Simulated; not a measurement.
# Preparing MnGa2S4 (I-4) as a host crystal, part 3 of 4

Aim: the runs on the perfect crystal MnGa2S4 (I-4) that a defect calculation needs first.

Plane-wave PAW DFPT, PBEsol+U; dielectric tensors, Born charges and zone-centre modes of the host; PAW set soft_1 (the session's first sound run).

So far. Step 2 (Dielectric tensors of the host): The principal values of the electronic dielectric tensor are 5.86, 5.86 and 5.97. The principal values of the static dielectric tensor are 8.61, 8.61 and 9.25.

## 4. Defect free supercell relaxed from displaced atoms

This step: plane-wave PAW DFT, PBEsol+U; relaxation of the defect-free supercell from random displacements, a test of the host's stability; PAW set soft_1.

The input, pristine.rattled/input.yaml:

```yaml
crystal:
  lattice:
    - [-5.4469502436, 5.4469502436, 10.2012598092]
    - [5.4469502436, -5.4469502436, 10.2012598092]
    - [5.4469502436, 5.4469502436, -10.2012598092]
  atoms:
    - { symbol: Mn, position: [0.125, 0.375, 0.25], spin: 5.0 }
    - { symbol: Ga, position: [0.375, 0.125, 0.25] }
    - { symbol: Ga, position: [0.25, 0.25, 0.0] }
    - { symbol: S, position: [0.1873730809, 0.440852542, 0.0123308791] }
    - { symbol: S, position: [0.059147458, 0.0714783372, 0.246520539] }
    - { symbol: S, position: [0.3249577982, 0.3126269191, 0.253479461] }
    - { symbol: S, position: [0.4285216628, 0.1750422018, 0.4876691209] }
    - { symbol: Mn, position: [0.125, 0.375, 0.75], spin: 5.0 }
    - { symbol: Ga, position: [0.375, 0.125, 0.75] }
    - { symbol: Ga, position: [0.25, 0.25, 0.5] }
    - { symbol: S, position: [0.1873730809, 0.440852542, 0.5123308791] }
    - { symbol: S, position: [0.059147458, 0.0714783372, 0.746520539] }
    - { symbol: S, position: [0.3249577982, 0.3126269191, 0.753479461] }
    - { symbol: S, position: [0.4285216628, 0.1750422018, 0.9876691209] }
    - { symbol: Mn, position: [0.125, 0.875, 0.25], spin: 5.0 }
    - { symbol: Ga, position: [0.375, 0.625, 0.25] }
    - { symbol: Ga, position: [0.25, 0.75, 0.0] }
    - { symbol: S, position: [0.1873730809, 0.940852542, 0.0123308791] }
    - { symbol: S, position: [0.059147458, 0.5714783372, 0.246520539] }
    - { symbol: S, position: [0.3249577982, 0.8126269191, 0.253479461] }
    - { symbol: S, position: [0.4285216628, 0.6750422018, 0.4876691209] }
    - { symbol: Mn, position: [0.125, 0.875, 0.75], spin: 5.0 }
    - { symbol: Ga, position: [0.375, 0.625, 0.75] }
    - { symbol: Ga, position: [0.25, 0.75, 0.5] }
    - { symbol: S, position: [0.1873730809, 0.940852542, 0.5123308791] }
    - { symbol: S, position: [0.059147458, 0.5714783372, 0.746520539] }
    - { symbol: S, position: [0.3249577982, 0.8126269191, 0.753479461] }
    - { symbol: S, position: [0.4285216628, 0.6750422018, 0.9876691209] }
    - { symbol: Mn, position: [0.625, 0.375, 0.25], spin: 5.0 }
    - { symbol: Ga, position: [0.875, 0.125, 0.25] }
    - { symbol: Ga, position: [0.75, 0.25, 0.0] }
    - { symbol: S, position: [0.6873730809, 0.440852542, 0.0123308791] }
    - { symbol: S, position: [0.559147458, 0.0714783372, 0.246520539] }
    - { symbol: S, position: [0.8249577982, 0.3126269191, 0.253479461] }
    - { symbol: S, position: [0.9285216628, 0.1750422018, 0.4876691209] }
    - { symbol: Mn, position: [0.625, 0.375, 0.75], spin: 5.0 }
    - { symbol: Ga, position: [0.875, 0.125, 0.75] }
    - { symbol: Ga, position: [0.75, 0.25, 0.5] }
    - { symbol: S, position: [0.6873730809, 0.440852542, 0.5123308791] }
    - { symbol: S, position: [0.559147458, 0.0714783372, 0.746520539] }
    - { symbol: S, position: [0.8249577982, 0.3126269191, 0.753479461] }
    - { symbol: S, position: [0.9285216628, 0.1750422018, 0.9876691209] }
    - { symbol: Mn, position: [0.625, 0.875, 0.25], spin: 5.0 }
    - { symbol: Ga, position: [0.875, 0.625, 0.25] }
    - { symbol: Ga, position: [0.75, 0.75, 0.0] }
    - { symbol: S, position: [0.6873730809, 0.940852542, 0.0123308791] }
    - { symbol: S, position: [0.559147458, 0.5714783372, 0.246520539] }
    - { symbol: S, position: [0.8249577982, 0.8126269191, 0.253479461] }
    - { symbol: S, position: [0.9285216628, 0.6750422018, 0.4876691209] }
    - { symbol: Mn, position: [0.625, 0.875, 0.75], spin: 5.0 }
    - { symbol: Ga, position: [0.875, 0.625, 0.75] }
    - { symbol: Ga, position: [0.75, 0.75, 0.5] }
    - { symbol: S, position: [0.6873730809, 0.940852542, 0.5123308791] }
    - { symbol: S, position: [0.559147458, 0.5714783372, 0.746520539] }
    - { symbol: S, position: [0.8249577982, 0.8126269191, 0.753479461] }
    - { symbol: S, position: [0.9285216628, 0.6750422018, 0.9876691209] }
magnetization:
  spin_polarized: true
  initial_magnetization: 40
  spin_locking: { lock_magnetization: hard }
basis:
  ecutwfc: 420
  xc_grid: 2
hamiltonian:
  xc: pbesol
  hubbard:
    sites: [{ species: Mn, l: d, u_eff: 4.0 }]
    projectors: ortho-atomic
  pseudopotentials: { kind: paw, paw: { folder: soft_1 }, xc_functional: pbe }
kpoints:
  mp_grid: { grid: [1, 1, 1] }
scf:
  occupations: { method: fermi_dirac, width: 0.01 }
  max_iter: 100
  lower_state_search: "off"
output:
  forces: true
relax:
  f_tol: 0.015
  max_steps: 120
  random_displacement: { amplitude: 0.06, seed: 629 }
checkpoint:
  write: "../pristine.rattled.run"
  compress: false
  write_wavefunctions: false
  write_every: 100000
```

The run is started by

```console
$ dft run input.yaml --threads 4 --pin off --max-ram 9420MiB --backend cpu --events-out ev --progress --plain --runs-dir out
```

Numbers of over 12 decimals in the logs are rounded to 6 here.

Log:

```text
[...]
Crystal: 56 atoms, lattice volume = 1210.656 Å³
Basis set: ecut = 420 eV, 23695 PW (Γ), exchange–correlation on 180×180×180 points (8 copies of the dense FFT grid, shifted against one another)
Bands: 336, of which v1, the nominal top of the filled ones, is band 260 counted from 1 (259 counted from 0)
Symmetry: 1 space group operations
k-points: 1
[...]
Starting moments: Σ|m| = 40 μB on 8 of 56 sites
[...]
SCF iter   1: F=—  HF=-119187.903306 eV  |F-HF|=—  |Δ(HF+E_count)|=         —  Δρ=2.82e-2 (↑1.87e-2 ↓2.82e-2)  dr2=2.84e1  dr2_m=1.10e0  M=40.000 μB ∫|m|=40.113 μB  β_m=0.30  ethr=3.10e-3  ⟨swp⟩=6.0  Hψ=2617  notcnv=0  defer=65
[...]
SCF iter   9: F=-119185.147778 eV  HF=-119185.147779 eV  |F-HF|=3.16e-7  |Δ(HF+E_count)|=   2.74e-5  Δρ=8.41e-6 (↑8.41e-6 ↓5.34e-6)  dr2=2.09e-6  dr2_m=6.20e-8  M=40.000 μB ∫|m|=40.659 μB  ethr=1.08e-9  ⟨swp⟩=4.0  Hψ=1945  notcnv=0
SCF 1 converged in 9 iterations: F = -119185.147778 eV  dr2 = 2.09e-6
[...]
relax step   1: F+E_penalty+E_count = -119185.14777827 eV  Δ(F+E_penalty+E_count) = +0.000e0 eV  max|allowed force component| = 1.058e0 eV/Å  Δτ_max = 0.0000 Å  (9 SCF iters, dr2 threshold 5.63e-6 eV, accepted)
[... the SCF cycles and remarks between the steps are left out from here to the last step ...]
relax step   2: F+E_penalty+E_count = -119185.96710318 eV  Δ(F+E_penalty+E_count) = -8.193e-1 eV  max|allowed force component| = 5.161e-1 eV/Å  Δτ_max = 0.0927 Å  (6 SCF iters, dr2 threshold 7.00e-5 eV, accepted)
relax step   3: F+E_penalty+E_count = -119186.12229820 eV  Δ(F+E_penalty+E_count) = -1.552e-1 eV  max|allowed force component| = 3.918e-2 eV/Å  Δτ_max = 0.0677 Å  (6 SCF iters, dr2 threshold 1.66e-5 eV, accepted)
SCF iter   1: F=—  HF=-119186.122498 eV  |F-HF|=—  |Δ(HF+E_count)|=         —  Δρ=5.07e-4 (↑3.33e-4 ↓5.07e-4)  dr2=1.84e-3  dr2_m=1.25e-3  M=40.000 μB ∫|m|=40.656 μB  β_m=0.30  ethr=4.88e-6  ⟨swp⟩=5.5  Hψ=1331  notcnv=0  defer=101
[...]
SCF iter   7: F=-119186.124305 eV  HF=-119186.124305 eV  |F-HF|=1.18e-8  |Δ(HF+E_count)|=   7.62e-8  Δρ=6.19e-7 (↑6.19e-7 ↓5.15e-7)  dr2=1.54e-8  dr2_m=2.27e-10  M=40.000 μB ∫|m|=40.656 μB  ethr=1.92e-11  ⟨swp⟩=4.0  Hψ=1762  notcnv=0
SCF 4 converged in 7 iterations: F = -119186.124305 eV  dr2 = 1.54e-8
relax step   4: F+E_penalty+E_count = -119186.12430516 eV  Δ(F+E_penalty+E_count) = -2.007e-3 eV  max|allowed force component| = 1.481e-3 eV/Å  Δτ_max = 0.0104 Å  (7 SCF iters, accepted)
SCF converged after 7 iterations
[...]
Magnetization: 40.0000 μB (280.0000 up, 240.0000 down)
Absolute magnetization: 40.6465 μB (∫|ρ↑−ρ↓|, with the PAW one-centre terms)
[...]
Per-site moments (μB) at R_I (Å): [(4.306009, 1.006146), (0.011799, 0.942153), (0.012208, 0.940852), [... 53 left out ...]
Free energy (F): -119186.124305 eV
[...]
Internal energy: -119186.124305 eV  (E = F + TS)
E sigma→0 (E₀):  -119186.124305 eV
Fermi energy:    6.605081 (↑ 6.605081, ↓ 6.403830) eV
[...]
--- Forces (eV/Å), atoms counted from 1 ---
  atom   1  Mn     0.00091864    -0.00022867    -0.00012154
  atom   2  Ga    -0.00031894    -0.00060238    -0.00081614
  atom   3  Ga    -0.00105384    -0.00054978    -0.00023767
  atom   4  S      0.00062063     0.00040957    -0.00003606
  atom   5  S     -0.00012870    -0.00019507    -0.00011445
  atom   6  S      0.00047950     0.00027804     0.00008444
  atom   7  S     -0.00013953    -0.00038749    -0.00042690
  atom   8  Mn    -0.00068200    -0.00020116     0.00051540
  atom   9  Ga    -0.00019143    -0.00118808     0.00086035
  atom  10  Ga     0.00025310     0.00049990    -0.00112697
  atom  11  S      0.00036301     0.00018964     0.00053087
  atom  12  S     -0.00018086     0.00100522     0.00031623
  atom  13  S      0.00015273     0.00069560    -0.00050464
  atom  14  S     -0.00051133     0.00067820    -0.00025072
  atom  15  Mn    -0.00034281     0.00070947    -0.00021695
  atom  16  Ga     0.00028342     0.00036506    -0.00028385
  atom  17  Ga     0.00000097     0.00002724     0.00041150
  atom  18  S     -0.00047844     0.00008384     0.00050692
  atom  19  S      0.00016160    -0.00008773    -0.00130064
  atom  20  S     -0.00121532     0.00038284    -0.00042881
  atom  21  S     -0.00029365     0.00002666    -0.00003746
  atom  22  Mn    -0.00056111    -0.00009561     0.00127290
  atom  23  Ga    -0.00016500     0.00042035     0.00097729
  atom  24  Ga    -0.00129601    -0.00032131     0.00038116
  atom  25  S     -0.00044428    -0.00042593    -0.00002556
  atom  26  S     -0.00018679    -0.00010449     0.00073852
  atom  27  S     -0.00009238     0.00016569     0.00064084
  atom  28  S     -0.00025217     0.00148074    -0.00005663
  atom  29  Mn     0.00032866    -0.00123535     0.00063245
  atom  30  Ga    -0.00029668    -0.00021477    -0.00035179
  atom  31  Ga    -0.00042578    -0.00010151    -0.00061398
  atom  32  S     -0.00085233    -0.00088118     0.00005114
  atom  33  S      0.00075166    -0.00078281     0.00001870
  atom  34  S      0.00080543    -0.00069083    -0.00038949
  atom  35  S      0.00044784    -0.00017011     0.00031937
  atom  36  Mn    -0.00044806     0.00029550     0.00014468
  atom  37  Ga     0.00133227    -0.00031448    -0.00055874
  atom  38  Ga     0.00108496     0.00007114    -0.00026742
  atom  39  S     -0.00015502     0.00017473    -0.00008172
  atom  40  S     -0.00060050     0.00055844     0.00028833
[...]
atom  45  Ga    -0.00007491    -0.00042953    -0.00020503
  atom  46  S      0.00026243     0.00031186    -0.00028141
  atom  47  S     -0.00023821    -0.00054385    -0.00003427
  atom  48  S     -0.00034950     0.00024237    -0.00037810
  atom  49  S      0.00119563    -0.00053021    -0.00081736
  atom  50  Mn     0.00006681     0.00011987    -0.00080748
  atom  51  Ga    -0.00111062    -0.00114277     0.00066885
  atom  52  Ga     0.00094304    -0.00015781     0.00033051
  atom  53  S     -0.00052095    -0.00048227    -0.00033839
  atom  54  S      0.00001215     0.00043232     0.00014924
  atom  55  S      0.00044709     0.00039326    -0.00047795
  atom  56  S      0.00055035     0.00041448     0.00104517
  max |Σ_I F_I| component: 7.98e-6 eV/Å
Occupation matrices written to <dir>
--- Relaxed structure (4 steps of the walk, 4 accepted, 0 SCFs on fresh bases) ---
  F+E_penalty+E_count = -119186.12430516 eV   max|allowed force component| = 1.481e-3 eV/Å
  atoms:
    - { symbol: Mn, position: [0.125076, 0.375303, 0.250558] }
    - { symbol: Ga, position: [0.375141, 0.125317, 0.250645] }
    - { symbol: Ga, position: [0.250088, 0.250339, 0.000643] }
    - { symbol: S, position: [0.187952, 0.440937, 0.012982] }
    - { symbol: S, position: [0.059489, 0.072012, 0.247845] }
    - { symbol: S, position: [0.324586, 0.312443, 0.253367] }
    - { symbol: S, position: [0.428405, 0.175877, 0.488316] }
    - { symbol: Mn, position: [0.125088, 0.375313, 0.750632] }
    - { symbol: Ga, position: [0.375105, 0.125374, 0.750679] }
    - { symbol: Ga, position: [0.250092, 0.250288, 0.500564] }
    - { symbol: S, position: [0.187873, 0.440863, 0.512862] }
    - { symbol: S, position: [0.059485, 0.072049, 0.747882] }
    - { symbol: S, position: [0.324544, 0.312457, 0.753314] }
    - { symbol: S, position: [0.428348, 0.175871, 0.988300] }
    - { symbol: Mn, position: [0.125008, 0.875288, 0.250622] }
    - { symbol: Ga, position: [0.375083, 0.625343, 0.250662] }
    - { symbol: Ga, position: [0.250005, 0.750349, 0.000661] }
    - { symbol: S, position: [0.187932, 0.940988, 0.013065] }
    - { symbol: S, position: [0.059542, 0.572121, 0.247931] }
    - { symbol: S, position: [0.324532, 0.812493, 0.253423] }
    - { symbol: S, position: [0.428370, 0.675912, 0.488357] }
    - { symbol: Mn, position: [0.125038, 0.875335, 0.750693] }
    - { symbol: Ga, position: [0.374967, 0.625284, 0.750570] }
    - { symbol: Ga, position: [0.250127, 0.750398, 0.500754] }
    - { symbol: S, position: [0.187974, 0.940982, 0.513061] }
    - { symbol: S, position: [0.059428, 0.572064, 0.747929] }
    - { symbol: S, position: [0.324518, 0.812464, 0.753420] }
    - { symbol: S, position: [0.428203, 0.675795, 0.988202] }
    - { symbol: Mn, position: [0.625146, 0.375290, 0.250682] }
    - { symbol: Ga, position: [0.875116, 0.125318, 0.250613] }
    - { symbol: Ga, position: [0.750114, 0.250378, 0.000660] }
    - { symbol: S, position: [0.688000, 0.440995, 0.013032] }
    - { symbol: S, position: [0.559482, 0.071955, 0.247810] }
    - { symbol: S, position: [0.824616, 0.312464, 0.253391] }
    - { symbol: S, position: [0.928372, 0.175800, 0.488244] }
    - { symbol: Mn, position: [0.625118, 0.375379, 0.750668] }
    - { symbol: Ga, position: [0.875079, 0.125262, 0.750568] }
    - { symbol: Ga, position: [0.750086, 0.250222, 0.500539] }
    - { symbol: S, position: [0.687928, 0.440865, 0.512963] }
    - { symbol: S, position: [0.559480, 0.072144, 0.747919] }
    - { symbol: S, position: [0.824542, 0.312374, 0.753276] }
    - { symbol: S, position: [0.928329, 0.175814, 0.988237] }
    - { symbol: Mn, position: [0.625001, 0.875198, 0.250545] }
    - { symbol: Ga, position: [0.875133, 0.625372, 0.250639] }
    - { symbol: Ga, position: [0.750005, 0.750359, 0.000612] }
    - { symbol: S, position: [0.687951, 0.940958, 0.012926] }
    - { symbol: S, position: [0.559467, 0.572014, 0.247887] }
    - { symbol: S, position: [0.824535, 0.812506, 0.253382] }
    - { symbol: S, position: [0.928390, 0.675787, 0.488240] }
    - { symbol: Mn, position: [0.625129, 0.875387, 0.750611] }
    - { symbol: Ga, position: [0.875037, 0.625291, 0.750659] }
    - { symbol: Ga, position: [0.750118, 0.750218, 0.500574] }
    - { symbol: S, position: [0.687973, 0.940850, 0.512964] }
    - { symbol: S, position: [0.559396, 0.572093, 0.747893] }
    - { symbol: S, position: [0.824586, 0.812392, 0.753330] }
    - { symbol: S, position: [0.928257, 0.675788, 0.988267] }
```

The job ended after 70 s (4 threads of Arm Neoverse V2, shared host; peak memory 2.6 GiB; 4.6 min of CPU time).

Relaxation path:

```
step  energy less that of the first step (eV)  largest force component (eV/Å)
   1                                   0.0000                          1.0582
   2                                  -0.8193                          0.5161
   3                                  -0.9745                          0.0392
   4                                  -0.9765                          0.0015
```

Numbers from this step:

* spin contamination: 0.1477

The relaxation ends 17 meV an atom lower than the displaced start, with a largest force component of 0.0015 eV/Å.

## 5. Host on a dense mesh

This step: plane-wave PAW DFT, PBEsol+U; single point of the defect-free host, a test of the k-point sampling; PAW set soft_1.

System of this step: MnGa2S4 (I-4). It takes space group I-4 (No. 82, tetragonal). The conventional cell has a = 5.447 Å, b = 5.447 Å, c = 10.201 Å, α = 90.00°, β = 90.00°, γ = 90.00°. Nearest to Mn lie 4 S at 2.44 Å. Nearest to Ga lie 4 S at 2.29 Å. Nearest to Ga lie 4 S at 2.28 Å. Nearest to S lie 2 Ga at 2.28 to 2.29 Å and 1 Mn at 2.44 Å. Farther neighbours and most contacts between anions are not listed.

The input, dense/input.yaml:

```yaml
crystal:
  lattice:
    - [-2.7234751218, 2.7234751218, 5.1006299046]
    - [2.7234751218, -2.7234751218, 5.1006299046]
    - [2.7234751218, 2.7234751218, -5.1006299046]
  atoms:
    - { symbol: Mn, position: [0.25, 0.75, 0.5], spin: 5.0 }
    - { symbol: Ga, position: [0.75, 0.25, 0.5] }
    - { symbol: Ga, position: [0.5, 0.5, 0.0] }
    - { symbol: S, position: [0.3747461618, 0.881705084, 0.0246617582] }
    - { symbol: S, position: [0.118294916, 0.1429566743, 0.4930410779] }
    - { symbol: S, position: [0.6499155964, 0.6252538382, 0.5069589221] }
    - { symbol: S, position: [0.8570433257, 0.3500844036, 0.9753382418] }
magnetization:
  spin_polarized: true
  initial_magnetization: 5
  spin_locking: { lock_magnetization: hard }
basis:
  ecutwfc: 420
  xc_grid: 2
hamiltonian:
  xc: pbesol
  hubbard:
    sites: [{ species: Mn, l: d, u_eff: 4.0 }]
    projectors: ortho-atomic
  pseudopotentials: { kind: paw, paw: { folder: soft_1 }, xc_functional: pbe }
kpoints:
  mp_grid: { grid: [7, 7, 7] }
scf:
  occupations: { method: fermi_dirac, width: 0.01 }
  max_iter: 100
  lower_state_search: "off"
checkpoint:
  write: "../dense.run"
  compress: false
  write_wavefunctions: false
  write_every: 100000
```

Log:

```text
[...]
Crystal: 7 atoms, lattice volume = 151.332 Å³
Basis set: ecut = 420 eV, 2945 PW (Γ), exchange–correlation on 90×90×90 points (8 copies of the dense FFT grid, shifted against one another)
Bands: 42, of which v1, the nominal top of the filled ones, is band 33 counted from 1 (32 counted from 0)
Symmetry: 4 space group operations
[...]
k-points: 52 of 343 (time reversal used)
[...]
Starting moments: Σ|m| = 5 μB on 1 of 7 sites
[...]
SCF iter   1: F=—  HF=-14898.677483 eV  |F-HF|=—  |Δ(HF+E_count)|=         —  Δρ=2.80e-2 (↑1.85e-2 ↓2.80e-2)  dr2=3.48e0  dr2_m=1.35e-1  M=5.000 μB ∫|m|=5.014 μB  β_m=0.30  ethr=3.10e-3  ⟨swp⟩=7.7  Hψ=18907  notcnv=0
[...]
SCF iter  11: F=-14898.357561 eV  HF=-14898.357561 eV  |F-HF|=6.88e-8  |Δ(HF+E_count)|=   2.55e-8  Δρ=2.52e-6 (↑2.52e-6 ↓2.26e-6)  dr2=3.30e-8  dr2_m=1.69e-10  M=5.000 μB ∫|m|=5.083 μB  ethr=1.78e-11  ⟨swp⟩=1.0  Hψ=14633  notcnv=0
SCF 1 converged in 11 iterations: F = -14898.357561 eV  dr2 = 3.30e-8
[...]
SCF converged after 11 iterations
[...]
an eigenvalue changed by more than its tolerance at an iteration that met the thresholds in force, so the SCF went on 2 times, its first undamped step at iteration 10: the last check found none over its tolerance
Magnetization: 5.0000 μB (35.0000 up, 30.0000 down)
Absolute magnetization: 5.0817 μB (∫|ρ↑−ρ↓|, with the PAW one-centre terms)
[...]
Per-site moments (μB) at R_I (Å): [(4.310808, 1.006685), (0.013081, 0.942821), (0.012049, 0.942398), [... 4 left out ...]
Free energy (F): -14898.357561 eV
[...]
Internal energy: -14898.357561 eV  (E = F + TS)
E sigma→0 (E₀):  -14898.357561 eV
Fermi energy:    6.595623 (↑ 6.595623, ↓ 6.409544) eV
[...]
Occupation matrices written to <dir>
```

Wall time 19 s (4 threads); peak memory 0.87 GiB; 73 s of CPU time.

Numbers from this step:

```yaml
total_moment: 5.000 μB
integral_of_the_absolute_spin_density: 5.082 μB
spin_contamination: 0.01801
```

## 6. Defect free supercell at the zone centre

The supercell is run at the zone centre, to see how far that sampling misses the dense mesh.

System of this step: MnGa2S4 (I-4). The cell holds 56 atoms: 8 Mn, 16 Ga and 32 S. Cell: a = 12.783 Å, b = 12.783 Å, c = 12.783 Å, α = 129.6°, β = 129.6°, γ = 74.1°.

pristine.sampling_gamma/input.yaml, as its differences from pristine.rattled/input.yaml of step 4:

```diff
@@ -81,10 +81,4 @@
   lower_state_search: "off"
-output:
-  forces: true
-relax:
-  f_tol: 0.015
-  max_steps: 120
-  random_displacement: { amplitude: 0.06, seed: 629 }
 checkpoint:
-  write: "../pristine.rattled.run"
+  write: "../pristine.sampling_gamma.run"
   compress: false
```

Log:

```text
[...]
Crystal: 56 atoms, lattice volume = 1210.656 Å³
Basis set: ecut = 420 eV, 23695 PW (Γ), exchange–correlation on 180×180×180 points (8 copies of the dense FFT grid, shifted against one another)
Bands: 336, of which v1, the nominal top of the filled ones, is band 260 counted from 1 (259 counted from 0)
Symmetry: 32 space group operations
[...]
k-points: 1
[...]
Starting moments: Σ|m| = 40 μB on 8 of 56 sites
[...]
SCF iter   1: F=—  HF=-119188.801913 eV  |F-HF|=—  |Δ(HF+E_count)|=         —  Δρ=2.82e-2 (↑1.86e-2 ↓2.82e-2)  dr2=2.82e1  dr2_m=1.10e0  M=40.000 μB ∫|m|=40.111 μB  β_m=0.30  ethr=3.10e-3  ⟨swp⟩=6.5  Hψ=2720  notcnv=0  defer=32
[...]
SCF iter  10: F=-119186.120641 eV  HF=-119186.120640 eV  |F-HF|=8.02e-8  |Δ(HF+E_count)|=   2.86e-6  Δρ=1.12e-6 (↑1.12e-6 ↓1.06e-6)  dr2=6.79e-8  dr2_m=4.07e-10  M=40.000 μB ∫|m|=40.658 μB  ethr=1.92e-11  ⟨swp⟩=2.0  Hψ=2193  notcnv=0
SCF 1 converged in 10 iterations: F = -119186.120641 eV  dr2 = 6.79e-8
[...]
SCF converged after 10 iterations
[...]
Magnetization: 40.0000 μB (280.0000 up, 240.0000 down)
Absolute magnetization: 40.6479 μB (∫|ρ↑−ρ↓|, with the PAW one-centre terms)
[...]
Per-site moments (μB) at R_I (Å): [(4.307548, 1.006685), (0.011793, 0.942821), (0.012235, 0.942398), [... 53 left out ...]
Free energy (F): -119186.120641 eV
[...]
Internal energy: -119186.120641 eV  (E = F + TS)
E sigma→0 (E₀):  -119186.120641 eV
Fermi energy:    6.603773 (↑ 6.603773, ↓ 6.406238) eV
[...]
Occupation matrices written to <dir>
```

Wall time 20 s (4 threads); peak memory 2.7 GiB.

Numbers from this step:

| Property | Result |
| --- | --- |
| total moment | 40 μB |
| integral of the absolute spin density | 40.65 μB |
| spin contamination | 0.1482 |

[end of part 3 of 4]

[Logs are printed without paths, hosts, clocks, repeated set-up lines and the standing remarks that a program may print on its own settings, such as how far it seeks lower states.]

[Hosts, paths, dates, database ids (printed as entryN), source tags and the programs' standing remarks are cut or masked in the printed files.]

[Runs of the host that timed out are not shown.]

[For some hosts the program warned that the k-mesh of the response run may be too coarse for force constants and the static dielectric constant; such warnings are not always shown.]
